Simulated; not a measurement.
**ZrBr (model structure): what the settings do to the optical spectrum**

Aim: to see which settings the spectrum of ZrBr (model structure) depends on, and what each costs. The cell was made here by substitution or stacking, whether or not such a phase is known.

Method: DFT, PBE, plane-wave PAW, default files, scalar-relativistic, independent-particle optical response without local fields.

Most raw output is cut from this account.

### Step 1. Set-up

The cell holds 4 atoms: 2 Zr and 2 Br. Cell: a = 3.609 Å, b = 3.609 Å, c = 38.384 Å, α = 90.0°, β = 90.0°, γ = 60.0°. All Cl replaced by Br in a single layer of ZrCl. Vacuum lies along c. The height across the vacuum is the one that the program set for its solve, not the one typed.

### Step 2. Relaxation

Spectra hang on bond lengths, so the cell is first brought to its minimum.

This step: DFT, PBE, plane-wave PAW, default files, scalar-relativistic, relaxation.

File input.yaml:

```yaml
crystal:
  lattice:
    - [3.6094296, 0.0, 0.0]
    - [1.8047148, 3.12585773, 0.0]
    - [0.0, 0.0, 22.888944]
  atoms:
    - { symbol: Zr, position: [0.33333333, 0.33333333, 0.54816426] }
    - { symbol: Zr, position: [0.66666667, 0.66666667, 0.45183574] }
    - { symbol: Br, position: [0.0, 0.0, 0.34071272] }
    - { symbol: Br, position: [0.0, 0.0, 0.65928728] }
  periodic: [true, true, false]
kpoints:
  mp_grid: { grid: [9, 9, 1] }
scf:
  occupations: { method: fermi_dirac, width: 0.05 }
hamiltonian:
  xc: pbe
  pseudopotentials: { kind: paw }
output:
  forces: true
  stress: true
relax:
  f_tol: 0.02
  max_steps: 50
  cell: {}
```

Run with:

```bash
> dft run input.yaml --threads 4 --pin off --max-ram 8192MiB --backend cpu --events-out ev --progress --plain --runs-dir out
```

The job ended after 19 s (4 threads of Intel Xeon Platinum 8559C (Emerald Rapids), shared host; peak memory 0.83 GiB; 66 s of CPU time).

With the open boundary the program solves in a cell lengthened to 38.4 Å along the normal; volumes below are of that cell.

Step by step:

```tsv
step	energy less that of the first step (eV)	largest force component (eV/Å)	volume (Å³)
1	0.0000	3.2860	433.07
2	-1.4241	1.5937	428.93
3	-1.9394	0.7121	422.71
4	-2.1624	0.6261	414.07
5	-2.1834	0.1474	416.34
6	-2.1854	0.0135	415.54
7	-2.1855	0.0013	415.24
8*	-2.1851	0.0013	415.24
```

Relaxation steps marked * repeat the geometry before them on a plane-wave basis chosen anew for their cell, so energy and pressure can jump there.

The run keeps the 12 symmetry operations that it works with, so distortions that break them were not tested.

```tsv
cell as run	before	after	change
a (Å)	3.609	3.534	-2.1 %
b (Å)	3.609	3.534	-2.1 %
```

The atoms that moved most (Å, along periodic axes as changes of fractional coordinates times the final cell, across vacuum about the mean position):

```tsv
atom	dx	dy	dz	length
Br3	0.000	0.000	0.583	0.583
Br4	0.000	0.000	-0.583	0.583
Zr2	0.000	0.000	-0.070	0.070
Zr1	0.000	0.000	0.070	0.070
```

The relaxed structure:

```xyz
4
Lattice="3.5343 0.0000 0.0000 1.7672 3.0608 0.0000 0.0000 0.0000 38.3837" Properties=species:S:1:pos:R:3
Zr    1.7672    1.0203   12.6164
Zr    3.5343    2.0406   10.2725
Br    0.0000    0.0000    8.3812
Br    0.0000    0.0000   14.5078
```

The relaxation ends with a largest force component of 0.0013 eV/Å.

### Step 3. Spectrum

The spectrum is a sum over vertical transitions between filled and empty bands at the fixed density, so many empty bands are needed.

This step: DFT, PBE, plane-wave PAW, default files, scalar-relativistic, independent-particle optical response without local fields.

File input.yaml:

```yaml
crystal:
  lattice:
    - [3.5343479109, 0.0, 0.0]
    - [1.7671739554, 3.0608350766, 0.0]
    - [0.0, 0.0, 21.13]
  atoms:
    - { symbol: Zr, position: [0.3333333333, 0.3333333333, 0.5554648282] }
    - { symbol: Zr, position: [0.6666666667, 0.6666666667, 0.4445351718] }
    - { symbol: Br, position: [0.0, 0.0, 0.3550269896] }
    - { symbol: Br, position: [0.0, 0.0, 0.6449730104] }
kpoints:
  mp_grid: { grid: [11, 11, 1] }
scf:
  occupations: { method: fermi_dirac, width: 0.05 }
hamiltonian:
  xc: pbe
  pseudopotentials: { kind: paw }
output:
  optics:
    e_range: [0, 15]
    de: 0.05
    sigma: 0.1
    drude_damping: 0.05
    nscf_kmesh: { grid: [21, 21, 1] }
    bands: { spectra_wanted_up_to: 15 }
```

Run time: 44 s. Hardware: 4 threads; peak memory 2.2 GiB; 2.8 min of CPU time.

Numbers from this step:

* strongest absorbance peak: 2.709 eV
* peak absorbance: 26.14 %
* bands summed: 88
* spectra valid up to: 21.86 eV
* program's estimate of the k-sum error in Im epsilon: 0.05 %
* electrons in the f-sum: 33.11

The absorbance of the free sheet, E ∥ x or y has structure finer than the step of the table below, so its rows give means over 0.5 eV, whole bins alone (the curve runs from 0.3 to 15 eV). Peaks (eV: height): 2.70: 26.1, 4.40: 20.2, 5.15: 16.2, 6.00: 15.6, 8.90: 17.3, 10.30: 17.3, 11.55: 15.6.

Table of absorbance of the free sheet, E ∥ x or y by photon energy; means over each step:

```tsv
photon energy (eV)	absorbance of the free sheet, E ∥ x or y (%)
1.0	3.70
1.5	5.10
2.0	7.07
2.5	15.8
3.0	11.9
3.5	6.25
4.0	7.88
4.5	17.3
5.0	14.3
5.5	11.7
6.0	13.2
6.5	12.4
7.0	11.0
7.5	9.18
8.0	11.0
8.5	11.4
9.0	15.5
9.5	14.5
10.0	14.5
10.5	16.4
11.0	13.9
11.5	14.4
12.0	13.1
12.5	12.3
13.0	14.2
13.5	12.6
14.0	9.68
14.5	7.28
```

### Step 4. Functional PBEsol

Another local or semilocal functional on the same cell shows how much of the result is the choice of functional.

This step: DFT, PBEsol, plane-wave PAW, default files, scalar-relativistic, independent-particle optical response without local fields.

input.yaml, as its differences from that of step 3:

```diff
@@ -15,3 +15,3 @@
 hamiltonian:
-  xc: pbe
+  xc: pbesol
   pseudopotentials: { kind: paw }
```

It took 43 s on 4 threads; peak memory 2.1 GiB; 2.7 min of CPU time.

This step gave:

- strongest absorbance peak: 2.699 eV
- peak absorbance: 26.04 %
- spectra valid up to: 21.92 eV
- electrons in the f-sum: 33.12

The absorbance of the free sheet has structure finer than the step of the table below, so its rows give means over 0.5 eV, whole bins alone (the curve runs from 0.3 to 15 eV). Peaks (eV: height): base run 2.70: 26.1, 4.40: 20.2, 5.15: 16.2, 6.00: 15.6, 8.90: 17.3, 10.30: 17.3, 11.55: 15.6; functional PBEsol 2.70: 26.0, 4.40: 20.4, 5.10: 16.5, 6.00: 15.3, 8.85: 18.2, 10.25: 16.5, 11.50: 16.5.

The runs together. The absorbance of the free sheet by photon energy; means over each step:

```tsv
photon energy (eV)	base run (%)	functional PBEsol (%)
1.0	3.70	3.75
1.5	5.10	5.19
2.0	7.07	7.20
2.5	15.8	16.0
3.0	11.9	11.7
3.5	6.25	6.29
4.0	7.88	8.14
4.5	17.3	17.6
5.0	14.3	14.5
5.5	11.7	11.8
6.0	13.2	13.3
6.5	12.4	12.8
7.0	11.0	11.2
7.5	9.18	9.41
8.0	11.0	11.2
8.5	11.4	12.0
9.0	15.5	15.3
9.5	14.5	14.5
10.0	14.5	15.1
10.5	16.4	15.7
11.0	13.9	13.7
11.5	14.4	14.6
12.0	13.1	12.9
12.5	12.3	12.3
13.0	14.2	13.7
13.5	12.6	12.2
14.0	9.68	9.37
14.5	7.28	7.21
```

The strongest peak goes from 2.71 to 2.70 eV, at about the same cost.

### Step 5. Biaxial strain, x +4.0 %, y +4.0 %

Deforming the cell changes overlaps and with them gaps and oscillator strengths.

This step: DFT, PBE, plane-wave PAW, default files, scalar-relativistic, independent-particle optical response without local fields.

input.yaml, as its differences from that of step 4:

```diff
@@ -2,4 +2,4 @@
   lattice:
-    - [3.5343479109, 0.0, 0.0]
-    - [1.7671739554, 3.0608350766, 0.0]
+    - [3.6757218273, 0.0, 0.0]
+    - [1.8378609137, 3.1832684797, 0.0]
     - [0.0, 0.0, 21.13]
@@ -15,3 +15,3 @@
 hamiltonian:
-  xc: pbesol
+  xc: pbe
   pseudopotentials: { kind: paw }
```

Elapsed: 48 s, on 4 threads; peak memory 2.3 GiB.

Numbers from this step:

| Property | Result |
| --- | --- |
| strongest absorbance peak | 2.443 eV |
| peak absorbance | 24.19 % |
| bands summed | 92 |
| spectra valid up to | 21.67 eV |
| program's estimate of the k-sum error in Im epsilon | 0.04 % |
| electrons in the f-sum | 33.04 |

The atoms keep their fractional positions in the strained cell; they aren't relaxed.

The absorbance of the free sheet has structure finer than the step of the table below, so its rows give means over 0.25 eV, whole bins alone (the curve runs from 0.3 to 15 eV). Peaks (eV: height): base run 2.700: 26.1, 4.400: 20.2, 5.150: 16.2, 6.000: 15.6, 8.900: 17.3, 10.300: 17.3, 11.550: 15.6; biaxial strain, x +4.0 %, y +4.0 % 2.450: 24.2, 4.700: 18.4, 5.650: 13.5, 10.100: 15.4, 11.400: 14.1, 12.350: 14.9, 12.900: 15.4.

The runs together. The absorbance of the free sheet by photon energy; means over each step:

```tsv
photon energy (eV)	base run (%)	biaxial strain, x +4.0 %, y +4.0 % (%)
0.50	3.51	3.93
0.75	3.74	3.88
1.00	3.62	3.78
1.25	4.19	4.06
1.50	5.19	4.67
1.75	5.53	5.45
2.00	6.71	9.82
2.25	10.1	14.7
2.50	14.0	18.8
2.75	22.1	8.40
3.00	10.5	6.17
3.25	6.46	5.41
3.50	5.83	7.08
3.75	7.16	7.85
4.00	7.27	9.64
4.25	12.8	10.5
4.50	18.7	15.5
4.75	14.5	17.7
5.00	14.2	14.6
5.25	14.7	11.3
5.50	11.5	12.2
5.75	10.7	12.4
6.00	14.5	10.2
6.25	11.9	10.7
6.50	12.4	11.6
6.75	12.8	11.1
7.00	11.2	8.01
7.25	8.30	8.75
7.50	9.16	10.5
7.75	10.9	10.3
8.00	11.2	9.73
8.25	10.4	11.3
8.50	11.0	11.2
8.75	14.9	14.2
9.00	15.8	13.3
9.25	14.0	14.1
9.50	14.6	13.0
9.75	14.7	12.8
10.00	13.9	14.1
10.25	16.3	14.4
10.50	16.5	12.7
10.75	15.6	11.5
11.00	13.7	11.5
11.25	12.7	12.3
11.50	15.0	12.5
11.75	13.8	11.3
12.00	13.0	12.6
12.25	13.0	13.7
12.50	11.5	13.6
12.75	13.9	13.4
13.00	14.0	14.1
13.25	14.1	12.2
13.50	12.6	9.66
13.75	11.0	7.52
14.00	9.76	7.03
14.25	8.44	6.76
14.50	7.30	7.02
14.75	6.59	6.81
```

The strongest peak goes from 2.71 to 2.44 eV, at about the same cost.

### Step 6. A changed input

In this try the input is made faulty on purpose, to show what that does.

input.yaml, as its differences from that of step 5:

```diff
@@ -2,4 +2,4 @@
   lattice:
-    - [3.6757218273, 0.0, 0.0]
-    - [1.8378609137, 3.1832684797, 0.0]
+    - [3.5343479109, 0.0, 0.0]
+    - [1.7671739554, 3.0608350766, 0.0]
     - [0.0, 0.0, 21.13]
@@ -14,2 +14,3 @@
   occupations: { method: fermi_dirac, width: 0.05 }
+  max_iter: 60
 hamiltonian:
@@ -23,3 +24,4 @@
     drude_damping: 0.05
-    nscf_kmesh: { grid: [21, 21, 1] }
+    nscf_kmesh: { grid: [1, 1, 1] }
     bands: { spectra_wanted_up_to: 15 }
+    kdotp_interpolation: "off"
```

It took 2.3 s on 4 threads; peak memory 0.59 GiB.

The run finished. A setting was moved off its sound value on purpose, so it serves as a test and not as the result.

The fault put into the input: one k-point with the interpolation off (output.optics.kdotp_interpolation = "off" and output.optics.nscf_kmesh.grid = [1, 1, 1]).

The cure is to go back to the base run's input.

### Step 7. Functional LDA

The cell stays as it is, so only the potential changes with the functional.

This step: DFT, LDA, plane-wave PAW, default files, scalar-relativistic, independent-particle optical response without local fields.

input.yaml, as its differences from that of step 6:

```diff
@@ -14,5 +14,4 @@
   occupations: { method: fermi_dirac, width: 0.05 }
-  max_iter: 60
 hamiltonian:
-  xc: pbe
+  xc: lda
   pseudopotentials: { kind: paw }
@@ -24,4 +23,3 @@
     drude_damping: 0.05
-    nscf_kmesh: { grid: [1, 1, 1] }
+    nscf_kmesh: { grid: [21, 21, 1] }
     bands: { spectra_wanted_up_to: 15 }
-    kdotp_interpolation: "off"
```

It took 41 s on 4 threads; peak memory 2.1 GiB; 2.6 min of CPU time.

Read-outs, printed or worked out from the files:

* strongest absorbance peak: 2.662 eV
* peak absorbance: 26.09 %
* bands summed: 87
* spectra valid up to: 21.92 eV
* program's estimate of the k-sum error in Im epsilon: 0.05 %
* electrons in the f-sum: 33.05

The absorbance of the free sheet has structure finer than the step of the table below, so its rows give means over 0.5 eV, whole bins alone (the curve runs from 0.3 to 15 eV). Peaks (eV: height): base run 2.70: 26.1, 4.40: 20.2, 5.15: 16.2, 6.00: 15.6, 8.90: 17.3, 10.30: 17.3, 11.55: 15.6; functional LDA 2.65: 26.0, 4.35: 20.6, 5.05: 16.7, 8.80: 17.7, 9.80: 16.6, 10.20: 16.8, 11.50: 16.5.

The runs together. Table of absorbance of the free sheet by photon energy; means over each step:

```tsv
photon energy (eV)	base run (%)	functional LDA (%)
1.0	3.70	3.81
1.5	5.10	5.28
2.0	7.07	7.35
2.5	15.8	17.0
3.0	11.9	10.8
3.5	6.25	6.43
4.0	7.88	8.81
4.5	17.3	17.6
5.0	14.3	14.8
5.5	11.7	11.7
6.0	13.2	13.6
6.5	12.4	13.1
7.0	11.0	10.7
7.5	9.18	9.33
8.0	11.0	10.9
8.5	11.4	12.7
9.0	15.5	15.0
9.5	14.5	14.3
10.0	14.5	15.3
10.5	16.4	15.7
11.0	13.9	13.1
11.5	14.4	14.4
12.0	13.1	12.6
12.5	12.3	12.2
13.0	14.2	13.5
13.5	12.6	12.0
14.0	9.68	9.30
14.5	7.28	7.01
```

The strongest peak goes from 2.71 to 2.66 eV, at about the same cost.

### Step 8. Open boundary along the normal

A sheet's results per area should not hang on the cell's height; this step tests that.

This step: DFT, PBE, plane-wave PAW, default files, scalar-relativistic, independent-particle optical response without local fields.

input.yaml, as its differences from that of step 7:

```diff
@@ -10,2 +10,3 @@
     - { symbol: Br, position: [0.0, 0.0, 0.6449730104] }
+  periodic: [true, true, false]
 kpoints:
@@ -15,3 +16,3 @@
 hamiltonian:
-  xc: lda
+  xc: pbe
   pseudopotentials: { kind: paw }
```

Elapsed: 91 s, on 4 threads; peak memory 2.5 GiB.

This step gave:

```
strongest absorbance peak : 2.709 eV
peak absorbance           : 26.14 %
bands summed              : 116
spectra valid up to       : 23.03 eV
electrons in the f-sum    : 33.33
```

The absorbance of the free sheet has structure finer than the step of the table below, so its rows give means over 0.25 eV, whole bins alone (the curve runs from 0.3 to 15 eV). Peaks (eV: height): base run 2.700: 26.1, 4.400: 20.2, 5.150: 16.2, 6.000: 15.6, 8.900: 17.3, 10.300: 17.3, 11.550: 15.6; open boundary along the normal 2.700: 26.1, 4.400: 20.2, 5.150: 16.2, 6.000: 15.7, 8.900: 17.5, 10.350: 17.7, 11.650: 16.2.

The runs together. Table of absorbance of the free sheet by photon energy; means over each step:

```tsv
photon energy (eV)	base run (%)	open boundary along the normal (%)
0.50	3.51	3.51
0.75	3.74	3.74
1.00	3.62	3.62
1.25	4.19	4.19
1.50	5.19	5.19
1.75	5.53	5.53
2.00	6.71	6.71
2.25	10.1	10.1
2.50	14.0	14.0
2.75	22.1	22.1
3.00	10.5	10.5
3.25	6.46	6.46
3.50	5.83	5.83
3.75	7.16	7.16
4.00	7.27	7.27
4.25	12.8	12.8
4.50	18.7	18.7
4.75	14.5	14.5
5.00	14.2	14.2
5.25	14.7	14.7
5.50	11.5	11.5
5.75	10.7	10.7
6.00	14.5	14.5
6.25	11.9	12.0
6.50	12.4	12.4
6.75	12.8	12.8
7.00	11.2	11.0
7.25	8.30	8.53
7.50	9.16	9.00
7.75	10.9	10.9
8.00	11.2	11.1
8.25	10.4	10.5
8.50	11.0	10.8
8.75	14.9	14.8
9.00	15.8	16.2
9.25	14.0	14.3
9.50	14.6	14.4
9.75	14.7	13.7
10.00	13.9	14.5
10.25	16.3	16.3
10.50	16.5	16.9
10.75	15.6	15.5
11.00	13.7	13.7
11.25	12.7	12.3
11.50	15.0	14.5
11.75	13.8	14.6
12.00	13.0	12.4
12.25	13.0	13.3
12.50	11.5	12.5
12.75	13.9	13.7
13.00	14.0	13.6
13.25	14.1	13.2
13.50	12.6	13.0
13.75	11.0	11.4
14.00	9.76	10.4
14.25	8.44	8.17
14.50	7.30	6.92
14.75	6.59	6.64
```

The strongest peak stays at 2.71 eV, at 2.1 times the base run's time.

### Step 9. Runs side by side

Missteps, static runs and runs along another axis are left out of this table.

Times are for 4 threads of Intel Xeon Platinum 8559C (Emerald Rapids), shared host. Results by setting:

```tsv
no.	run	strongest absorbance peak (eV)	time	memory (GiB)
1	spectrum	2.709	44 s	2.2
2	functional PBEsol	2.699	43 s	2.1
3	biaxial strain, x +4.0 %, y +4.0 %	2.443	48 s	2.3
4	functional LDA	2.662	41 s	2.1
5	open boundary along the normal	2.709	91 s	2.5
```

### Step 10. Outcome

- strongest absorbance peak: 2.71 eV
- peak absorbance: 26.1 %

**Reading.** In the base run the highest peak of the absorbance, the carriers’ rise at the lowest energies apart, is 26.1 % of normally incident light, at 2.71 eV (E ∥ x, up to 15 eV). The carriers' damping of 0.05 eV is typed, not computed; it shapes the response at the lowest energies. The run has no spin polarisation; magnetic order or correlation, untested here, could change the spectrum. In the base run the cell is 21.1 Å high, and the in-plane polarisability is (ε − 1) times that height over 4π; a run in another cell uses its own height. Bands touch or overlap by little at this level, so the carriers are few and their weight hangs on smearing, mesh and functional. The Fermi-Dirac width of 0.05 eV acts as an electron temperature of 580 K in the carriers' term.

[Logs are printed without paths, hosts, clocks, repeated set-up lines and the standing remarks that a program may print on its own settings, such as how far it seeks lower states.]

[Hosts, paths, dates, database ids (printed as entryN), source tags and the programs' standing remarks are cut or masked in the printed files.]
